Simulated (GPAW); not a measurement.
# A resonance of the S K edge of GeS (Pnma) against bond length

The cell was scaled uniformly, with the atoms at fixed fractional places, and the S K spectrum of atom 5 (2 Ge at 2.44 Å and 1 Ge at 2.45 Å (distorted pyramidal, site symmetry m) at V × 1) was computed each time (GPAW, PBE, full core hole (charged cell), 16-atom cell with 5.6 Å between holes, 5×5×3 k points, dipole transitions, Gaussian full width 0.9 eV up to 4 eV, rising linearly to 3.5 eV at 25 eV). One of the maxima over 12 eV that can be followed through the series is drawn at random; its energy counts from each run's own zero, the lowest empty level, and is refined by a parabola through three grid points.

| volume | nearest distance R (Å) | maximum (eV) |
| --- | --- | --- |
| V × 0.94 | 2.388 | ? |
| V × 0.97 | 2.413 | 19.13 |
| V × 1 | 2.438 | 18.89 |
| V × 1.03 | 2.462 | 18.66 |
| V × 1.06 | 2.485 | 18.44 |

**Question.** A scattering resonance should follow E = a + b/R². Fit this to the given rows and predict the maximum at V × 0.94.

With x = 1/R²: 0.17175, 0.16824, 0.16498 and 0.16194 Å⁻², mean 0.16673; the mean of E is 18.780 eV. Σ(x − x̄)(E − Ē) = 0.003762 and Σ(x − x̄)² = 5.349e-05, so b = 70.3 eV Å² and a = 18.780 − 70.3 × 0.16673 = 7.05 eV. The line passes the given rows within 0.00 eV. At R = 2.388 Å, x = 0.17536 and E = 19.39 eV. The run gives 19.41 eV: the extrapolation misses by -0.02 eV, against a total move of 0.97 eV over the series. The offset a shouldn't be read as the rule's energy origin: the zero itself moves with volume. Over so small a range of R any smooth trend fits this form. The holes are only 5.6 Å apart, so the shape is probably not converged with cell size; no larger cell was run here. The mesh is coarse (0.23 Å⁻¹ between points), so small maxima may be mesh ripples.

Measured cost of this study's runs, whether or not they are used above (GPAW, PBE, GeS, cutoff 430 eV), all on 4 MPI ranks of Arm Neoverse V2, shared host:

| run | atoms | k-mesh | spectrum's k-mesh | empty bands | core hole | wall time |
| --- | --- | --- | --- | --- | --- | --- |
| SCF | 8 | 3×7×6 | – | – | – | 30 s |
| core-level spectrum | 16 | 3×3×2 | 5×5×3 | 198 | FCH | 6.4 min |
| core-level spectrum | 16 | 3×3×2 | 5×5×3 | 186 | FCH | 5.7 min |
| core-level spectrum | 16 | 3×3×2 | 5×5×3 | 192 | FCH | 5.9 min |
| core-level spectrum | 16 | 3×3×2 | 5×5×3 | 204 | FCH | 6.7 min |
| core-level spectrum | 16 | 3×3×2 | 5×5×3 | 209 | FCH | 7.6 min |

[Hosts, paths, dates, database ids (printed as entryN), source tags and the programs' standing remarks are cut or masked in the printed files.]

[Lists of maxima count a maximum above −3 eV only where it reaches 4 % of the highest in the window and stands out from its surroundings by 2 % of it (1.5 % where it reaches 55 %); shoulders and weaker maxima are passed over, and of the rest the first, up to two pre-edge ones and the few strongest are named.]
